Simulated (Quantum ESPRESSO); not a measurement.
# NdS2 (P4/nmm): the S K absorption edge, part 3 of 4

What does one-electron theory with a core hole give for the S K edge of NdS2 (P4/nmm)?

Quantum ESPRESSO 7.5; X-ray absorption near-edge structure, plane-wave PAW LDA, one-electron final states by a Lanczos continued fraction.

So far. Step 5 (Spectrum without a core hole, S atom 5): Main maxima below 24 eV (height): 0.9 eV (2.35), 5.1 eV (1.40), 10.7 eV (1.19), 16.0 eV (1.10), 18.0 eV (0.99) and 22.8 eV (0.94). 

**10. Spectrum with XCH, S atom 3**

The Lanczos recursion gives the spectrum without computing empty bands; each polarisation needs a run of its own on the full k mesh. xe0 is set between filled and empty states, and states below it are cut, here at the Fermi level, which holds the excited electron. The file of filecore holds the core orbital, taken from the hole-free data set.

Input file xspectra.in:

```
&input_xspectra
   calculation='xanes_dipole', edge='K'
   prefix='x', outdir='tmp', xiabs=2, xe0=10.1982
   xonly_plot=.false., x_save_file='xanes.sav'
   xniter=3000, xcheck_conv=20, xerror=0.005
   xcoordcrys=.false., xepsilon(1)=1, xepsilon(2)=0, xepsilon(3)=0
/
&plot
   xnepoint=413, xemin=-10, xemax=45, terminator=.true., cut_occ_states=.true.
   xgamma=0.4
/
&pseudos
   filecore='../S.wfc'
/
&cut_occ
   cut_desmooth=0.1, cut_stepl=0.05, cut_stepu=0.05, cut_ierror=1e-5
/
6 6 6 0 0 0
```

xspectra_1.in, as its differences from xspectra.in of step 10:

```diff
@@ -5,3 +5,3 @@
    xniter=3000, xcheck_conv=20, xerror=0.005
-   xcoordcrys=.false., xepsilon(1)=1, xepsilon(2)=0, xepsilon(3)=0
+   xcoordcrys=.false., xepsilon(1)=0, xepsilon(2)=0, xepsilon(3)=1
 /
```

Run with:

```console
OMP_NUM_THREADS=1 mpirun --oversubscribe --bind-to none -np 4 xspectra.x -nk 4 -in xspectra.in > xspectra.out
```

Output:

```text
     [... banner and references ...]
Reading input_file

     calculation: xanes_dipole

     xepsilon  [cartesian coordinates]:   1.000000   0.000000   0.000000

     xonly_plot: FALSE
        => complete calculation: Lanczos + spectrum plot

     filecore (core-wavefunction file): ../S.wfc

     main plot parameters:
        cut_occ_states: TRUE
        gamma_mode:  constant
        -> using xgamma [eV]:  0.40
        xemin [eV]: -10.00
        xemax [eV]:  45.00
        xnepoint:  413
        xe0 [eV]:  10.198200 (energy zero read in input file)

     WARNING: variable ef_r is obsolete

                      Reading SCF save directory: x.save

     tmp/x.save/

     Exchange-correlation= PZ
                           (   1   1   0   0   0   0   0)

     G-vector sticks info

                           Getting the Fermi energy

     From SCF save directory:
        ehomo [eV]:   10.5618 (highest occupied level)
        elumo [eV]:   10.5909 (lowest occupied level)
        ef    [eV]:   10.5618

     -> ef (in eV) will be written in x_save_file

                           Energy zero of the spectrum

     -> ef will NOT be used as energy zero of the spectrum
       (because xe0 read in input file)

     G-vector sticks info

     bravais-lattice index     =            0
     lattice parameter (alat)  =      10.7487  a.u.
     unit-cell volume          =    1753.3974 (a.u.)^3
     number of atoms/cell      =           12
     number of atomic types    =            3
     number of electrons       =        93.00
     number of Kohn-Sham states=           58
     kinetic-energy cutoff     =      44.0000  Ry
     charge density cutoff     =     250.0000  Ry
     Exchange-correlation= PZ
                           (   1   1   0   0   0   0   0)

     celldm(1)=  10.748700  celldm(2)=   0.000000  celldm(3)=   0.000000
     celldm(4)=   0.000000  celldm(5)=   0.000000  celldm(6)=   0.000000

     crystal axes: (cart. coord. in units of alat)
               a(1) = (  -0.707107   0.707107   0.000000 )
               a(2) = (  -0.707107  -0.707107   0.000000 )
               a(3) = (   0.707107   0.000000   1.411928 )

     reciprocal axes: (cart. coord. in units 2 pi/alat)
               b(1) = ( -0.707107  0.707107  0.354126 )
               b(2) = ( -0.707107 -0.707107  0.354126 )
               b(3) = (  0.000000  0.000000  0.708251 )

     PseudoPot. #1 for Nd:     Pseudo is Projector augmented-wave + core cor, Zval = 11.0

     ../pp/S.lda-nl-kjpaw-1sch.UPF
     Pseudo is Projector augmented-wave + core cor, Zval =  7.0
     Shape of augmentation charge: PSQ
     Using radial grid of 1151 points,  4 beta functions with:
                l(1) =   0
                l(2) =   0
                l(3) =   1
                l(4) =   1
     Q(r) pseudized with 0 coefficients

     ../pp/S.lda-nl-kjpaw.UPF
     Pseudo is Projector augmented-wave + core cor, Zval =  6.0
     Shape of augmentation charge: PSQ
     Using radial grid of 1151 points,  4 beta functions with:
                l(1) =   0
                l(2) =   0
                l(3) =   1
                l(4) =   1
     Q(r) pseudized with 0 coefficients

     atomic species   valence    mass     pseudopotential
     Nd               11.00     1.00000     Nd( 1.00)
     S0                7.00     1.00000     S ( 1.00)
     S                 6.00     1.00000     S ( 1.00)

      8 Sym. Ops. (no inversion) found

   Cartesian axes

     site n.     atom                  positions (alat units)
         1        Nd     tau(   1) = (   0.3535534   0.0000000   1.0264717  )
         2        Nd     tau(   2) = (  -0.3535534   0.0000000   1.0264717  )
         3        Nd     tau(   3) = (  -0.7071068  -0.3535534   0.3854564  )
         4        Nd     tau(   4) = (  -0.7071068   0.3535534   0.3854564  )
         5        S0     tau(   5) = (  -1.0606602  -0.0000000   0.5139418  )
         6        S      tau(   6) = (  -0.3535534  -0.0000000   0.5139418  )
         7        S      tau(   7) = (   0.0000000   0.3535534   0.8979862  )
         8        S      tau(   8) = (   0.0000000  -0.3535534   0.8979862  )
         9        S      tau(   9) = (  -0.3535534  -0.3535534   0.0000000  )
        10        S      tau(  10) = (  -0.3535534   0.3535534   0.0000000  )
        11        S      tau(  11) = (   0.0000000   0.0000000   0.0000000  )
        12        S      tau(  12) = (  -0.7071068   0.0000000   0.0000000  )

     number of k points=   216  Marzari-Vanderbilt smearing, width (Ry)=  0.0150

     Number of k-points >= 100: set verbosity='high' to print them.

     Dense  grid:   117013 G-vectors     FFT dimensions: (  60,  60,  90)

     Smooth grid:    69109 G-vectors     FFT dimensions: (  48,  48,  72)

     The potential is recalculated from file :
     tmp/x.save/charge-density

     Starting wfcs are   84 atomic wfcs
     Checking if some PAW data can be deallocated...

               Reading core wavefunction file for the absorbing atom

     ../S.wfc successfully read

                              Attributing the PAW radii
                     for the absorbing atom [units: Bohr radius]

        PAW proj 1: r_paw(l= 0)= 2.55  (1.5*r_cut)
        PAW proj 2: r_paw(l= 0)= 2.55  (1.5*r_cut)
        PAW proj 3: r_paw(l= 1)= 2.55  (1.5*r_cut)
        PAW proj 4: r_paw(l= 1)= 2.55  (1.5*r_cut)

        NB: The calculation will not necessary use all these r_paw values.
            - For a edge in the electric-dipole approximation,
              only the r_paw(l=1) values are used.
            - For a K edge in the electric-quadrupole approximation,
              only the r_paw(l=2) values are used.

            - For a L2 or L3 edge in the electric-quadrupole approximation,

              all projectors (s, p and d) are used.

                          Starting XANES calculation
                     in the electric dipole approximation

     Method of calculation based on the Lanczos recursion algorithm
        - STEP 1: Construction of a kpoint-dependent Lanczos basis,
          in which the Hamiltonian is tridiagonal (each 'iter'
          corresponds to the calculation of one more Lanczos vector)
        - STEP 2: Calculation of the cross-section as a continued fraction
          averaged over the k-points.

     ... Begin STEP 1 ...

        Radial transition matrix element(s) used in the calculation of the
        initial vector of the Lanczos basis (|tilde{phi}_abs> normalized)
        | For PAW proj. (l=1) #1: radial matrix element =   0.020214495
        | For PAW proj. (l=1) #2: radial matrix element =   0.028470800

NB: the    54 k-point are not all listed below because npool=  4
        |-------------------------------------------------------------
        ! k-point #     1:  ( 0.0000,  0.0000,  0.0000),  0.0093,   1
        |-------------------------------------------------------------
 okvan= T
        |   Norm of the initial Lanczos vector: 0.19024780E-01
        |   Estimated error at iter     20:   1.00601436
        |   Estimated error at iter     40:   0.43471465
        |   Estimated error at iter     60:   0.12340395
        |   Estimated error at iter     80:   0.17973203
        |   Estimated error at iter    100:   0.13104291
[...]
!   => CONVERGED at iter    380 with error=  0.00495056
        |-------------------------------------------------------------
        ! k-point #     2:  ( 0.0000,  0.0000,  0.1180),  0.0093,   1
        |-------------------------------------------------------------
 okvan= T
        |   Norm of the initial Lanczos vector: 0.19024395E-01
[...]
!   => CONVERGED at iter    400 with error=  0.00426687
        |-------------------------------------------------------------
     [... 51 further k-points ...]
        ! k-point #    54:  (-0.3536, -0.1179,  0.7673),  0.0093,   1
        |-------------------------------------------------------------
 okvan= T
        |   Norm of the initial Lanczos vector: 0.19025543E-01
[...]
|   Estimated error at iter    420:   0.00831014
        |   Estimated error at iter    440:   0.01324291
        |   Estimated error at iter    460:   0.01097335
        !   => CONVERGED at iter    480 with error=  0.00485620

     Results of STEP 1 successfully written in x_save_file
     x_save_file name:
     ->  xanes.sav
     x_save_file version:  2

     ... End STEP 1 ...

     ... Begin STEP 2 ...

     The spectrum is calculated using the following parameters:
        xe0 [eV]:   10.1982
        the occupied states are elimintate from the spectrum
        xemin [eV]: -10.00
        xemax [eV]:  45.00
        xnepoint:  413
        constant broadening parameter [eV]:    0.400
        Core level energy [eV]:  -2472.
         (from electron binding energy of neutral atoms in X-ray data booklet)

     Cross-section successfully written in xanes.dat

     ... End STEP 2 ...

                                END JOB XSpectra
```

Wall time 11 min (4 MPI ranks of Intel Xeon Platinum 8259CL at 2.50GHz (Skylake/Cascade Lake), shared host); peak memory 0.19 GiB; 43 min of CPU time.

The S K spectrum, S atom 3, excited-electron core hole (neutral cell) (energy from the energy zero of the input (xe0, at the border of filled and empty states); intensity scaled to a mean of 1 over the first 20 eV; the points at xe0, where the cut of filled states can leave a spike, are interpolated; polarised curves are means over the symmetry-equivalent atoms):

```tsv
E (eV)	isotropic	ε ⊥ c	ε ∥ c
-2.0	0.05	0.05	0.04
-1.0	0.07	0.08	0.06
0.0	0.17	0.21	0.10
1.0	0.36	0.42	0.24
2.0	0.98	1.05	0.83
3.0	1.48	1.65	1.12
4.0	1.75	1.77	1.72
5.0	0.95	1.01	0.83
6.0	0.70	0.73	0.65
7.0	1.04	1.13	0.84
8.0	1.24	1.31	1.11
9.0	1.35	1.28	1.49
10.0	1.12	0.97	1.44
11.0	1.00	0.91	1.18
12.0	0.81	0.84	0.76
13.0	0.64	0.67	0.59
14.0	0.66	0.70	0.58
15.0	0.81	0.79	0.87
16.0	1.10	1.12	1.07
17.0	1.21	1.21	1.21
18.0	1.15	1.17	1.10
19.0	1.11	1.11	1.09
20.0	1.04	1.06	0.98
21.0	0.96	0.97	0.95
22.0	0.75	0.75	0.76
23.0	0.74	0.76	0.71
24.0	0.88	0.90	0.85
25.0	0.99	0.99	0.98
26.0	0.93	0.89	1.01
27.0	0.91	0.90	0.93
28.0	0.89	0.96	0.75
29.0	0.86	0.94	0.70
30.0	0.74	0.78	0.66
31.0	0.74	0.74	0.74
32.0	0.87	0.87	0.89
```

Main maxima below 24 eV (height): 3.8 eV (1.89), 9.4 eV (1.39) and 17.1 eV (1.21). 

The total-energy difference is 2473.38 eV. One term is added: -16.82 eV, since the hole is spin-paired here and a spin-polarised one costs that much less in the free atom (computed apart). The photon energy is then 2456.56 eV. The functional leaves an error in such absolute values: in the free atom LDA prices this hole 9.1 eV below PBE (computed apart), and PBE is itself good to a few eV.

**11. Another broadening**

The final state's lifetime shortens with energy, so measured features broaden above the edge; the saved Lanczos coefficients are redrawn with a width that grows.

Input file xspectra_plot.in:

```
&input_xspectra
   calculation='xanes_dipole', edge='K'
   prefix='x', outdir='tmp', xiabs=2, xe0=10.1982
   xonly_plot=.true., x_save_file='xanes.sav'
   xniter=3000, xcheck_conv=20, xerror=0.005
   xcoordcrys=.false., xepsilon(1)=1, xepsilon(2)=0, xepsilon(3)=0
/
&plot
   xnepoint=413, xemin=-10, xemax=45, terminator=.true., cut_occ_states=.true.
   gamma_mode='variable', gamma_energy(1)=4, gamma_energy(2)=25, gamma_value(1)=0.3, gamma_value(2)=2.5
/
&pseudos
   filecore='../S.wfc'
/
&cut_occ
   cut_desmooth=0.1, cut_stepl=0.05, cut_stepu=0.05, cut_ierror=1e-5
/
6 6 6 0 0 0
```

Run with:

```console
OMP_NUM_THREADS=1 xspectra.x -in xspectra_plot.in > xspectra_plot.out
```

Output:

```text
     [... banner and references ...]
Reading input_file
     -------------------------------------------------------------------------

     calculation: xanes_dipole

     xonly_plot: TRUE
        => only the spectrum plot

     main plot parameters:
        cut_occ_states: TRUE
        gamma_mode:  variable
        -> first, constant up to point ( 4.00, 0.30) [eV]
        -> then, linear up to point (25.00, 2.50) [eV]
        -> finally, constant up to xemax
        xemin [eV]: -10.00
        xemax [eV]:  45.00
        xnepoint:  413
[...]
xemin [eV]: -10.00
        xemax [eV]:  45.00
        xnepoint:  413
        energy-dependent broadening parameter:
         -> first, constant up to point ( 4.00, 0.30) [eV]
         -> then, linear up to point (25.00, 2.50) [eV]
         -> finally, constant up to xemax
        Core level energy [eV]:  -2472.
         (from electron binding energy of neutral atoms in X-ray data booklet)

     Cross-section successfully written in xanes.dat

     -------------------------------------------------------------------------
                                END JOB XSpectra
     -------------------------------------------------------------------------
[key lines of the parts left out:]
Fermi level [eV]:  10.5618
```

It took 8 s on 1 MPI rank; peak memory 0.05 GiB.

With a Lorentzian half width 0.3 eV up to 4 eV, rising linearly to 2.5 eV at 25 eV, the maxima are 3.8 eV (2.08), 9.0 eV (1.26) and 17.5 eV (1.04).

**12. Spectrum with XCH, other settings, S atom 3**

Another set-up is tried: limit of Lanczos steps from 3000 to low.

Changes to xspectra.in since step 10:

```diff
@@ -4,3 +4,3 @@
    xonly_plot=.false., x_save_file='xanes.sav'
-   xniter=3000, xcheck_conv=20, xerror=0.005
+   xniter=60, xcheck_conv=20, xerror=0.005
    xcoordcrys=.false., xepsilon(1)=1, xepsilon(2)=0, xepsilon(3)=0
@@ -17,2 +17,2 @@
 /
-6 6 6 0 0 0
+3 3 3 0 0 0
```

Run with:

```console
OMP_NUM_THREADS=1 mpirun --oversubscribe --bind-to none -np 4 xspectra.x -nk 4 -in xspectra.in > xspectra.out
```

Output:

```text
     [... banner and references ...]
Reading input_file

     calculation: xanes_dipole

     xepsilon  [cartesian coordinates]:   1.000000   0.000000   0.000000

     xonly_plot: FALSE
        => complete calculation: Lanczos + spectrum plot

     filecore (core-wavefunction file): ../S.wfc

     main plot parameters:
        cut_occ_states: TRUE
        gamma_mode:  constant
        -> using xgamma [eV]:  0.40
        xemin [eV]: -10.00
        xemax [eV]:  45.00
        xnepoint:  413
        xe0 [eV]:  10.198200 (energy zero read in input file)

[...]
Results of STEP 1 successfully written in x_save_file
     x_save_file name:
     ->  xanes.sav
     x_save_file version:  2

     ... End STEP 1 ...

     ... Begin STEP 2 ...

     The spectrum is calculated using the following parameters:
        xe0 [eV]:   10.1982
        the occupied states are elimintate from the spectrum
        xemin [eV]: -10.00
        xemax [eV]:  45.00
        xnepoint:  413
        constant broadening parameter [eV]:    0.400
        Core level energy [eV]:  -2472.
         (from electron binding energy of neutral atoms in X-ray data booklet)

     Cross-section successfully written in xanes.dat

     ... End STEP 2 ...

                                END JOB XSpectra
```

Run time: 20 s. Hardware: 4 MPI ranks; peak memory 0.19 GiB.

The run stopped without converging, so none of its numbers is a property of the system.

The fault put into the input: too few Lanczos steps.

The first core-hole run, which has the sound setting, is the one that is kept.

**13. Supercell with XCH, S atom 5**

The holes are 5.7 Å apart. The excited electron is kept in the cell, where it fills the lowest empty states and screens the hole.

Input file scf.in:

```
&control
   calculation='scf', prefix='x', pseudo_dir='../pp', outdir='tmp', tprnfor=.true.
/
&system
   ibrav=0, nat=12, ntyp=3, nbnd=58
   ecutwfc=44, ecutrho=250
   occupations='smearing', smearing='mv', degauss=0.015
/
&electrons
   conv_thr=1.2e-07, electron_maxstep=120
   mixing_beta=0.5
/
ATOMIC_SPECIES
Nd 1.0 Nd.lda-spdn-kjpaw.UPF
S 1.0 S.lda-nl-kjpaw.UPF
S0 1.0 S.lda-nl-kjpaw-1sch.UPF
CELL_PARAMETERS angstrom
  -4.02200000 4.02200000 0.00000000
  -4.02200000 -4.02200000 0.00000000
  4.02200000 0.00000000 8.03100000
ATOMIC_POSITIONS crystal
Nd   0.11350000 0.11350000 0.72700000
Nd   0.61350000 0.61350000 0.72700000
Nd   0.38650000 0.88650000 0.27300000
Nd   0.88650000 0.38650000 0.27300000
S    0.93200000 0.93200000 0.36400000
S    0.43200000 0.43200000 0.36400000
S    0.56800000 0.06800000 0.63600000
S    0.06800000 0.56800000 0.63600000
S0   0.00000000 0.50000000 0.00000000
S    0.50000000 0.00000000 0.00000000
S    0.00000000 0.00000000 0.00000000
S    0.50000000 0.50000000 0.00000000
K_POINTS automatic
5 5 5 0 0 0
```

Run with:

```console
OMP_NUM_THREADS=1 mpirun --oversubscribe --bind-to none -np 4 pw.x -nk 4 -in scf.in > scf.out
```

Output:

```text
     [... banner and references ...]
[banner, memory and clock lines left out]
using ibrav=0 with symmetry is DISCOURAGED, use correct ibrav instead

     G-vector sticks info

     bravais-lattice index     =            0
     lattice parameter (alat)  =      10.7487  a.u.
     unit-cell volume          =    1753.3974 (a.u.)^3
     number of atoms/cell      =           12
     number of atomic types    =            3
[...]
atom    3 type  1   force =     0.00199900   -0.00000000   -0.00202853
[...]
atom   11 type  2   force =     0.00000000    0.00000000    0.00000000
     atom   12 type  2   force =     0.00000000    0.00000000    0.00000000

     Total force =     0.006745     Total SCF correction =     0.001168
     SCF correction compared to forces is large: reduce conv_thr to get better values

     XML data file, charge density, pseudopotentials, collected wavefunctions
[key lines of the parts left out:]
!    total energy              =   -2454.17969592 Ry
the Fermi energy is     9.5570 ev
convergence has been achieved in  10 iterations
```

Run time: 66 s. Hardware: 4 MPI ranks; peak memory 0.3 GiB; 4.4 min of CPU time.

Energy with the hole: -1130982.225 eV, cores included.

(Part 3 of 4 ends here.)

[Banner, clock and machine lines of the logs are left out without a mark of their own.]

[Logs are printed without paths, hosts, clocks, repeated set-up lines and the standing remarks that a program may print on its own settings, such as how far it seeks lower states.]

[Hosts, paths, dates, database ids (printed as entryN), source tags and the programs' standing remarks are cut or masked in the printed files.]

[Lists of maxima count a maximum above −3 eV only where it reaches 4 % of the highest in the window and stands out from its surroundings by 2 % of it (1.5 % where it reaches 55 %); shoulders and weaker maxima are passed over, and of the rest the first, up to two pre-edge ones and the few strongest are named.]
